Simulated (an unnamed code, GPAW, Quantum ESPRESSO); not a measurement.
# Bands by layer and vacuum level of monolayer Al5BiN4

Aim: the bands that angle-resolved photoemission would see on monolayer Al5BiN4, and the vacuum level. Spin–orbit coupling is left out of the bands unless a step names it.

Method: DFT, PBEsol, plane-wave PAW, default files, scalar-relativistic, in the first sound run; inputs show where later runs differ, in the unnamed code, Quantum ESPRESSO 7.5 and GPAW 26.7.0.

**1. The structure**

Symmetry: R3m, No. 160, trigonal system. Conventional cell: a = 3.140 Å, b = 3.140 Å, c = 49.270 Å, α = 90.00°, β = 90.00°, γ = 120.00°. Nearest to Bi lie 1 Al at 2.87 Å and 6 Bi at 3.14 Å. Al has 3 N at 1.92 Å nearest. Al has 4 N at 1.91 to 1.93 Å nearest. Nearest to Al lie 4 N at 1.91 to 1.92 Å. Nearest to Al lie 1 N at 1.93 Å. Farther neighbours and most contacts between anions are not listed.

Coordinates:

```cif
data_structure
_symmetry_space_group_name_H-M 'R3m:H'
_symmetry_Int_Tables_number 160
_cell_length_a 3.1399
_cell_length_b 3.1399
_cell_length_c 49.2697
_cell_angle_alpha 90.000
_cell_angle_beta 90.000
_cell_angle_gamma 120.000
_cell_volume 420.68
loop_
_atom_site_label
_atom_site_type_symbol
_atom_site_symmetry_multiplicity
_atom_site_Wyckoff_symbol
_atom_site_fract_x
_atom_site_fract_y
_atom_site_fract_z
_atom_site_occupancy
Bi1 Bi 3 a 0.33333 0.66667 0.03505 1
Al1 Al 3 a 0.33333 0.66667 0.09330 1
Al2 Al 3 a 0.66667 0.33333 0.14510 1
Al3 Al 3 a 0.00000 0.00000 0.19661 1
Al4 Al 3 a 0.33333 0.66667 0.24805 1
Al5 Al 3 a 0.66667 0.33333 0.29929 1
N1 N 3 a 0.66667 0.33333 0.10599 1
N2 N 3 a 0.00000 0.00000 0.15754 1
N3 N 3 a 0.33333 0.66667 0.20903 1
N4 N 3 a 0.66667 0.33333 0.26003 1
```

**2. The crystal that the slab is cut from**

The crystal itself, as given and without relaxation, is the reference for what the surface changes.

input.yaml

```yaml
crystal:
  lattice:
    - [1.5699594878, 0.9064165329, 16.4232399394]
    - [-1.5699594878, 0.9064165329, 16.4232399394]
    - [0.0, -1.8128330658, 16.4232399394]
  atoms:
    - { symbol: Bi, position: [0.631617, 0.631617, 0.631617] }
    - { symbol: Al, position: [0.573366, 0.573366, 0.573366] }
    - { symbol: Al, position: [0.18823133, 0.18823133, 0.18823133] }
    - { symbol: Al, position: [0.80338833, 0.80338833, 0.80338833] }
    - { symbol: Al, position: [0.41861267, 0.41861267, 0.41861267] }
    - { symbol: Al, position: [0.034044, 0.034044, 0.034044] }
    - { symbol: "N", position: [0.227345, 0.227345, 0.227345] }
    - { symbol: "N", position: [0.84245767, 0.84245767, 0.84245767] }
    - { symbol: "N", position: [0.45764, 0.45764, 0.45764] }
    - { symbol: "N", position: [0.07330467, 0.07330467, 0.07330467] }
kpoints:
  mp_grid: { grid: [8, 8, 8] }
scf:
  occupations: { method: fermi_dirac, width: 0.05 }
  n_extra_bands: 4
hamiltonian:
  xc: pbesol
  pseudopotentials: { kind: paw }
output:
  forces: true
  stress: true
```

Run with:

```sh
$ dft run input.yaml --threads 4 --pin off --max-ram 12288MiB --backend cpu --events-out ev --progress --plain --runs-dir out
```

Numbers of over 12 decimals in the logs are rounded to 6 here.

The program printed:

```text
basis.fft_grid_basis auto: the FFT boxes are laid along the combinations [[1, 0, -1], [0, 1, -1], [0, 0, 1]] of the cell's own vectors, 3.140, 3.140 and 16.523 Å long. The dense box has 24×24×120 points. Along the cell's own vectors, as sized, it would have 120×120×120, 25.00 times as many. Of the 6 symmetry operations that the crystal satisfies within crystal.symmetry.tolerance (time reversal apart; of a slab, those [...]
scf.n_extra_bands = 4 over 25 filled bands (N_el = 50.0): the run solves 29 bands
Engine: dft, aarch64-unknown-linux-gnu
Pseudopotentials: kind: paw
Pseudopotential: Bi, paw, valence charge 15, recommended cutoff 420 eV (normal), Bi.paw
Pseudopotential: Al, paw, valence charge 3, recommended cutoff 420 eV (normal), Al.paw
Pseudopotential: N, paw, valence charge 5, recommended cutoff 420 eV (normal), N.paw
Functional definition: PBEsol
  exchange = pbesol_x
  correlation = pbesol_c
Crystal: 10 atoms, lattice volume = 140.225 Å³
Basis set: ecut = 420 eV, 2719 PW (Γ), FFT grids on a1−a3, a2−a3, a3, exchange–correlation on 48×48×240 points (8 copies of the dense FFT grid, shifted against one another)
Bands: 29, of which v1, the nominal top of the filled ones, is band 25 counted from 1 (24 counted from 0)
Symmetry: 6 space group operations
Space group: R3m (ITA 160), of the structure as read, at distance tolerance 5.2e-5 Å
k-points: 65 of 512 (time reversal used)
Non-local potential: Bi, projectors of the file, l = 0: 2, l = 1: 2, l = 2: 2, l = 3: 2
Non-local potential: Al, projectors of the file, l = 0: 2, l = 1: 2, l = 2: 1
Non-local potential: N, projectors of the file, l = 0: 2, l = 1: 2, l = 2: 1
PAW form: soft (Blöchl's): semilocal exchange-correlation on the pseudo side does not see the compensation charge
PAW frozen core: Bi, regenerated for the run's functional, and the local potential with it (the file was generated under x = pbe(κ = 0.804, μ = 0.219515), c = pbe(β = 0.066725))
PAW frozen core: Al, regenerated for the run's functional, and the local potential with it (the file was generated under x = pbe(κ = 0.804, μ = 0.219515), c = pbe(β = 0.066725))
PAW frozen core: N, regenerated for the run's functional, and the local potential with it (the file was generated under x = pbe(κ = 0.804, μ = 0.219515), c = pbe(β = 0.066725))
PAW one-centre angular grid: Bi, 590 points (default); XC on 64 Gauss nodes
PAW one-centre angular grid: Al, 110 points (default); XC on 64 Gauss nodes
PAW one-centre angular grid: N, 110 points (default); XC on 64 Gauss nodes
Initial density: superposition of atomic densities (neutral atoms: chi_scale 0, normalization atom), corrected by the library's trained network
Initial wavefunctions: pseudopotential atomic-orbital guess
Functional: x = pbesol(κ = 0.804, μ = 0.123457), c = pbesol(β = 0.046)
SCF iter   1: F=—  HF=-16388.900522 eV  |F-HF|=—  |Δ(HF+E_count)|=         —  Δρ=9.38e-3  dr2=3.35e-1  ethr=1.77e-3  ⟨swp⟩=7.5  Hψ=9430  notcnv=0
preconditioner: auto → Kerker (q_TF=auto, 2.297 Å⁻¹)  [metal: Δε(μ)=0.133 eV  Ē_g=9.129 eV  σ=0.050 eV  W_gap=0.44  n_scr=12 (ndim 8)  ℏωp=19.8 eV  f_vac=0.000  D(μ)=1.52/eV (n_scr^D=6)]
SCF iter   2: F=—  HF=-16388.860913 eV  |F-HF|=—  |Δ(HF+E_count)|=   3.96e-2  Δρ=2.31e-3  dr2=1.06e-1  ethr=6.69e-4  ⟨swp⟩=2.7  Hψ=3345  notcnv=0  defer=13
preconditioner: auto → none  [insulator: Δε(μ)=0.373 eV  Ē_g=9.181 eV  σ=0.050 eV  W_gap=0.63  n_scr=12 (ndim 8)  ℏωp=19.8 eV  f_vac=0.000  D(μ)=1.88/eV (n_scr^D=8)  ε∞_Penn≈5.7]
SCF iter   3: F=—  HF=-16388.846691 eV  |F-HF|=—  |Δ(HF+E_count)|=   1.42e-2  Δρ=1.85e-3  dr2=1.41e-2  ethr=2.13e-4  ⟨swp⟩=3.2  Hψ=3411  notcnv=0  defer=13
SCF iter   4: F=—  HF=-16388.844162 eV  |F-HF|=—  |Δ(HF+E_count)|=   2.53e-3  Δρ=7.68e-4  dr2=2.44e-3  ethr=2.81e-5  ⟨swp⟩=2.4  Hψ=3286  notcnv=0  defer=9
SCF iter   5: F=—  HF=-16388.844421 eV  |F-HF|=—  |Δ(HF+E_count)|=   2.59e-4  Δρ=5.81e-4  dr2=7.65e-3  ethr=4.88e-6  ⟨swp⟩=2.0  Hψ=3505  notcnv=0  defer=9  recentre
SCF iter   6: F=—  HF=-16388.843867 eV  |F-HF|=—  |Δ(HF+E_count)|=   5.54e-4  Δρ=1.66e-4  dr2=6.31e-5  ethr=4.88e-6  ⟨swp⟩=2.1  Hψ=2319  notcnv=0  defer=9
SCF iter   7: F=—  HF=-16388.843809 eV  |F-HF|=—  |Δ(HF+E_count)|=   5.79e-5  Δρ=5.40e-5  dr2=3.68e-6  ethr=1.26e-7  ⟨swp⟩=1.8  Hψ=2432  notcnv=0  defer=9
SCF iter   8: F=—  HF=-16388.843809 eV  |F-HF|=—  |Δ(HF+E_count)|=   2.64e-7  Δρ=1.69e-5  dr2=3.03e-7  ethr=7.35e-9  ⟨swp⟩=2.5  Hψ=3163  notcnv=0  defer=9
SCF iter   9: F=-16388.843809 eV  HF=-16388.843809 eV  |F-HF|=4.23e-9  |Δ(HF+E_count)|=   2.74e-8  Δρ=4.92e-6  dr2=1.44e-8  ethr=2.00e-10  ⟨swp⟩=4.2  Hψ=6952  notcnv=0
SCF 1 converged in 9 iterations: F = -16388.843809 eV  dr2 = 1.44e-8
  greatest PAW one-centre occupation: 0.987 electrons in one spin orbital (limit 2), on the Bi atom at site 0 (counted from 0), in its partial waves of l = 2
SCF converged after 9 iterations
Free energy (F): -16388.843809 eV
Harris-Foulkes:  -16388.843809 eV  (|F-HF|=4.23e-9)
Internal energy: -16388.827118 eV  (E = F + TS)
E sigma→0 (E₀):  -16388.835463 eV
Entropy (-TS):   -0.016690 eV (-1.669 meV/atom)
Fermi energy:    8.929706 eV
--- Per-component energies (eV) ---
  E_band       = -62.940352
  E_kinetic    = 952.627507
  E_local      = -3166.790651  (includes V_loc(G=0)·N_el)
  E_nonlocal   = 793.326350
  E_hartree    = 1169.858977
  E_xc         = -589.291753
  E_vxc        = -599.226227  (∫ρ·V_xc dr)
  E_paw        = -13273.958076  (= ΣΔE_a)
  E_vpaw       = -382.595049  (= ΣTr[D̂ρ^β])
  E_aug_tail   = -0.000101  (compensation charges beyond the density's cutoff)
  E_ewald      = -2274.897213
  E_core_change = 0.297843  (= ΣΔE_core)
  E_smearing   = -0.016690  (= −TS)
  E_closure    = 0.000000  (closes the sum)
  Σ components = -16388.843809   (vs F -16388.843809, Δ=0.00e0)
--- Forces (eV/Å), atoms counted from 1 ---
  atom   1  Bi    -0.00000000     0.00000000    -0.09551674
  atom   2  Al     0.00000000    -0.00000000    -0.01748843
  atom   3  Al     0.00000000    -0.00000000     0.08498462
  atom   4  Al     0.00000000    -0.00000000     0.08726234
  atom   5  Al     0.00000000    -0.00000000     0.07679932
  atom   6  Al     0.00000000    -0.00000000     0.11871923
  atom   7  N     -0.00000000     0.00000000    -0.09281277
  atom   8  N     -0.00000000     0.00000000    -0.06009010
  atom   9  N     -0.00000000     0.00000000    -0.05143013
  atom  10  N     -0.00000000    -0.00000000    -0.05040736
  max |Σ_I F_I| component: 2.00e-5 eV/Å
--- Stress (GPa, compression-positive) ---
       -3.435314      -0.000000       0.000000
       -0.000000      -3.435314       0.000000
        0.000000       0.000000      -3.341269
  P = ⅓ Tr σ = -3.4040 GPa (-34.040 kbar)
```

Elapsed: 4.9 s, on 4 threads of Arm Neoverse V2, shared host; peak memory 0.53 GiB; 19 s of CPU time.

This step gave:

```yaml
free_energy: -16388.8438 eV
energy_at_zero_smearing: -16388.8355 eV
smearing_term_ts: 0.01669 eV
fermi_energy: 8.930 eV
symmetry_operations: 6
pressure: -3.404 GPa
```

At this lattice the functional leaves a pressure of -3.4 GPa, which narrows the bands against the functional's own equilibrium.

The run ends at a pressure of -3.40 GPa, with forces up to 0.12 eV/Å.

[end of part 1 of 5]

[Logs are printed without paths, hosts, clocks, repeated set-up lines and the standing remarks that a program may print on its own settings, such as how far it seeks lower states.]

[Hosts, paths, dates, database ids (printed as entryN), source tags and the programs' standing remarks are cut or masked in the printed files.]

[Maps of the electrostatic potential energy from the unnamed code leave out the sawtooth potential of an applied field or a dipole correction, so their vacuum need not be flat; work functions include it.]
